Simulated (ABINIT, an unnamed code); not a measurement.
# BeS (F-43m): G0W0 on several meshes in ABINIT, part 2 of 2

How does the mesh move the gap of BeS (F-43m)?

ABINIT 10.8.3.22 (patched build); PBE and many-body steps on it, plane waves. Known limits of the many-body steps: not at the basis limit; coarse k mesh.

So far. Step 4 (4×4×4): The gap on the mesh goes from 3.11 eV to 4.42 eV, a correction of +1.31 eV. Step 5 (Empty states on the mesh, 6×6×6 mesh, 43 bands): On this mesh the gap is 3.114 eV.

The database entry behind the starting cell differs from later determinations by our own check (0.1 to 0.3 % short, probably kX units), so it need not match the best structure at ambient conditions.

## (6) Screening, 6×6×6 mesh, 39 bands, screening to 141.5 eV

This step: RPA screening on PBE, plane waves, norm-conserving pseudopotentials.

Contents of run.abi:

```
acell 3*1.0 Angstrom
rprim 
  0.000000000000 2.425000000000 2.425000000000
  2.425000000000 -0.000000000000 2.425000000000
  2.425000000000 2.425000000000 -0.000000000000
ntypat 2
znucl 4 16
natom 2
typat 1 2
xred 
  0.000000000000 0.000000000000 0.000000000000
  0.250000000000 0.250000000000 0.250000000000
pp_dirpath "pseudos"
pseudos "Be.upf, S.upf"
ecut 38
ngkpt 6 6 6
nshiftk 1
shiftk 0 0 0
kptopt 1
chksymbreak 0
istwfk *1
occopt 1
irdwfk 1
optdriver 3
nband 39
ecuteps 5.2
inclvkb 2
awtr 1
symchi 1
indata_prefix "in"
outdata_prefix "out"
tmpdata_prefix "tmp"
```

On the command line:

```
abinit run.abi > log
```

Numbers of over 12 decimals in the logs are rounded to 6 here.

The program printed:

```text
.Version 10.8.3.22 of ABINIT. v10.8.2 released Aug 2026.

 Symmetries : space group F-4 3 m (#216); Bravais cF (face-center cubic)
[... echo of the input left out ...]
== DATASET  1 ==================================================================
-   mpi_nproc: 1, omp_nthreads: -1 (-1 if OMP is not activated)

--- !DatasetInfo
iteration_state: {dtset: 1, }
dimensions: {natom: 2, nkpt: 16, mband: 39, nsppol: 1, nspinor: 1, nspden: 1, mpw: 2176, }
cutoff_energies: {ecut:  38.0, pawecutdg:  -1.0, }
electrons: {nelect:   1.00000000E+01, charge:   0.00000000E+00, occopt:   1.00000000E+00, tsmear:   1.00000000E-02, }

 SCREENING: Calculation of the susceptibility and dielectric matrices

 Based on a program developped by R.W. Godby, V. Olevano, G. Onida, and L. Reining.
 Incorporated in ABINIT by V. Olevano, G.-M. Rignanese, and M. Torrent.
.Using double precision arithmetic ; gwpc =  8

[... cell and pseudopotentials left out ...]
--------------------------------------------------------------------------------

 ==== K-mesh for the wavefunctions ====
 Number of points in the irreducible wedge :    16
[... list of points left out ...]
 Together with 24 symmetry operations and time-reversal symmetry
 yields   216 points in the full Brillouin Zone.

 ==== Q-mesh for the screening function ====
 Number of points in the irreducible wedge :    16
[... list of points left out ...]
 Together with 24 symmetry operations and time-reversal symmetry
 yields   216 points in the full Brillouin Zone.

 setmesh: FFT mesh size selected  =    25x   25x   25
          total number of points  =        15625

 vcoul_init : cutoff-mode = AUXILIARY_FUNCTION
 q-points for optical limit:   1
     1)      0.000010    0.000020    0.000030

- screening: taking advantage of time-reversal symmetry
- Maximum band index for partially occupied states nbvw = 5
- Remaining bands to be divided among processors   nbcw = 34
- Number of bands treated by each node ~34

 Number of electrons calculated from density =   10.0000; Expected =   10.0000
 average of density, n =  0.051956
 r_s =    1.6625
 omega_plasma =   21.9874 [eV]

 calculating chi0 at frequencies [eV] :
  1    0.000000E+00    0.000000E+00
  2    0.000000E+00    2.198744E+01

--------------------------------------------------------------------------------
  q-point number  1        q = ( 0.000000, 0.000000, 0.000000) [r.l.u.]
--------------------------------------------------------------------------------
[... chi0 elements left out ...]
 For q-point:  0.000010 0.000020 0.000030
  dielectric constant =   5.0445
  dielectric constant without local fields =   5.8776

  Average fulfillment of the sum rule on Im[epsilon] for q-point    1 :     62.66  [%]
[... wings left out ...]
  q-point number  2        q = ( 0.166667, 0.000000, 0.000000) [r.l.u.]
--------------------------------------------------------------------------------
[... chi0 elements left out ...]
  Average fulfillment of the sum rule on Im[epsilon] for q-point    2 :     78.66  [%]

 [... 14 further q-points ...]
```

Numbers from this step:

* ε∞ with local fields, on this mesh, along the program's q direction: 5.045
* the same without local fields: 5.878
* plasma frequency: 21.99 eV
* plane waves in the screening matrix: 113

## (7) 6×6×6

This step: G0W0 on PBE, plane waves, norm-conserving pseudopotentials.

run.abi: that of step 6 with these lines changed.

```diff
@@ -23,8 +23,17 @@
 irdwfk 1
-optdriver 3
+optdriver 4
 nband 39
+gwcalctyp 0
+ecutsigx 38
+symsigma 1
+nkptgw 2
+kptgw 
+  0.0000000000 0.0000000000 0.0000000000
+  0.5000000000 0.5000000000 0.0000000000
+bdgw 
+  3 8
+  4 7
 ecuteps 5.2
-inclvkb 2
-awtr 1
-symchi 1
+irdscr 1
+ppmodel 1
 indata_prefix "in"
```

On the command line:

```
abinit run.abi > log
```

The program printed:

```text
.Version 10.8.3.22 of ABINIT. v10.8.2 released Aug 2026.

 Symmetries : space group F-4 3 m (#216); Bravais cF (face-center cubic)
[... echo of the input left out ...]
== DATASET  1 ==================================================================
-   mpi_nproc: 1, omp_nthreads: -1 (-1 if OMP is not activated)

--- !DatasetInfo
iteration_state: {dtset: 1, }
dimensions: {natom: 2, nkpt: 16, mband: 39, nsppol: 1, nspinor: 1, nspden: 1, mpw: 2176, }
cutoff_energies: {ecut:  38.0, pawecutdg:  -1.0, }
electrons: {nelect:   1.00000000E+01, charge:   0.00000000E+00, occopt:   1.00000000E+00, tsmear:   1.00000000E-02, }

 SIGMA: Calculation of the GW corrections

 Based on a program developped by R.W. Godby, V. Olevano, G. Onida, and L. Reining.
 Incorporated in ABINIT by V. Olevano, G.-M. Rignanese, and M. Torrent.
.Using double precision arithmetic ; gwpc =  8

[... cell and pseudopotentials left out ...]
--------------------------------------------------------------------------------

 ==== K-mesh for the wavefunctions ====
 Number of points in the irreducible wedge :    16
[... list of points left out ...]
 Together with 24 symmetry operations and time-reversal symmetry
 yields   216 points in the full Brillouin Zone.

 ==== Q-mesh for screening function ====
 Number of points in the irreducible wedge :    16
[... list of points left out ...]
 Together with 24 symmetry operations and time-reversal symmetry
 yields   216 points in the full Brillouin Zone.

 vcoul_init : cutoff-mode = AUXILIARY_FUNCTION
 q-points for optical limit:   1
     1)      0.000010    0.000020    0.000030
 setmesh: FFT mesh size selected  =    36x   36x   36
          total number of points  =        46656

 Number of electrons calculated from density =   10.0000; Expected =   10.0000
[...]
number of omega for Sigma on real axis              0
 max omega for Sigma on real axis  [eV]           0.00
 zcut for avoiding poles [eV]                     0.10

 EPSILON^-1 parameters (SCR file):
 dimension of the eps^-1 matrix on file            113
 dimension of the eps^-1 matrix used               113
 number of plane-waves for wavefunctions          2109
 number of bands                                    39
 number of q-points in IBZ                          16
 number of frequencies                               2
 number of real frequencies                          1
 number of imag frequencies                          1

 matrix elements of self-energy operator (all in [eV])

 Perturbative Calculation

--- !SelfEnergy_ee
iteration_state: {dtset: 1, }
kpoint     : [   0.000,    0.000,    0.000, ]
spin       : 1
KS_gap     :    5.664
QP_gap     :    7.490
Delta_QP_KS:    1.826
data: !SigmaeeData |
     Band     E0 <VxcDFT>   SigX SigC(E0)      Z dSigC/dE  Sig(E)    E-E0       E
        3   3.822 -13.726 -16.632   1.911   0.797  -0.255 -14.518  -0.792   3.030
        4   3.822 -13.726 -16.632   1.911   0.797  -0.255 -14.518  -0.792   3.030
        5   3.822 -13.726 -16.632   1.911   0.797  -0.255 -14.518  -0.792   3.030
[...]
--- !SelfEnergy_ee
iteration_state: {dtset: 1, }
kpoint     : [   0.500,    0.500,    0.000, ]
spin       : 1
KS_gap     :    5.752
QP_gap     :    7.272
Delta_QP_KS:    1.520
data: !SigmaeeData |
     Band     E0 <VxcDFT>   SigX SigC(E0)      Z dSigC/dE  Sig(E)    E-E0       E
[...]
6   6.935  -9.357  -5.139  -3.562   0.826  -0.210  -8.815   0.542   7.477
        7   8.740 -10.506  -5.774  -3.741   0.820  -0.220  -9.693   0.813   9.553

== END DATASET(S) ==============================================================
================================================================================

 -outvars: echo values of variables after computation  --------
           etotal      0.0000000000E+00
            nband          39
             nkpt          16
          spgroup         216
 [... the other variables as echoed above ...]

 Calculation completed.
```

This step gave:

* G0W0 gap on the points computed: 4.447 eV
* starting gap on the mesh: 3.114 eV
* k of the valence top: 0, 0, 0
* k of the conduction bottom: 0.5, 0.5, 0
* Z at the valence top: 0.797
* Z at the conduction bottom: 0.826
* least direct G0W0 gap on the computed points: 7.272 eV

Against G0W0 in ABINIT (4×4×4 mesh, 39 bands, screening to 141.5 eV, Godby-Needs plasmon pole), the gap moves by +0.027 eV.

## (8) The runs together

| run | mesh | bands | screening cutoff (eV) | DFT gap (eV) | gap on the mesh (eV) | direct (eV) | ε∞ used |
| --- | --- | --- | --- | --- | --- | --- | --- |
| 4×4×4 | 4×4×4 | 39 | 141.5 | 3.114 | 4.420 | 7.240 | 5.73 |
| 6×6×6 | 6×6×6 | 39 | 141.5 | 3.114 | 4.447 | 7.272 | 5.04 |

## (9) What came out

- 4×4×4: 4.420 eV
- 6×6×6: 4.447 eV
- known limits: not at the basis limit; coarse k mesh

6×6×6: +0.027 eV against 4×4×4. Bands and cutoff are finite, so the gap is not at the basis limit. The miss can reach some tenths of an eV and take either sign; the mesh is an error of its own. In the G0W0 runs levels were corrected at 2 k points alone, so a gap called «on the mesh» is the least over those, and an edge elsewhere would be missed. The 4×4×4 mesh is coarse for this cell, which bears on the long-range parts of exchange and screening.

[Paths, hosts, dates, memory and timing lines, banners, echoed tables and standing remarks are left out of the program output.]

[Logs are printed without paths, hosts, clocks, repeated set-up lines and the standing remarks that a program may print on its own settings, such as how far it seeks lower states.]

[Runs of the session that timed out or met a known fault of the program may be left out.]

[Hosts, paths, dates, database ids (printed as entryN), source tags and the programs' standing remarks are cut or masked in the printed files.]

[G0W0 gaps are taken among the corrected bands and points alone; a level outside them can change the order at an edge.]

[Where the unnamed code stands beside ABINIT at settings called matched, ABINIT's density can come from a denser mesh and the files from another edition; pairs whose starting gaps differed by over 0.03 eV were left out, so agreement reads better than it is.]
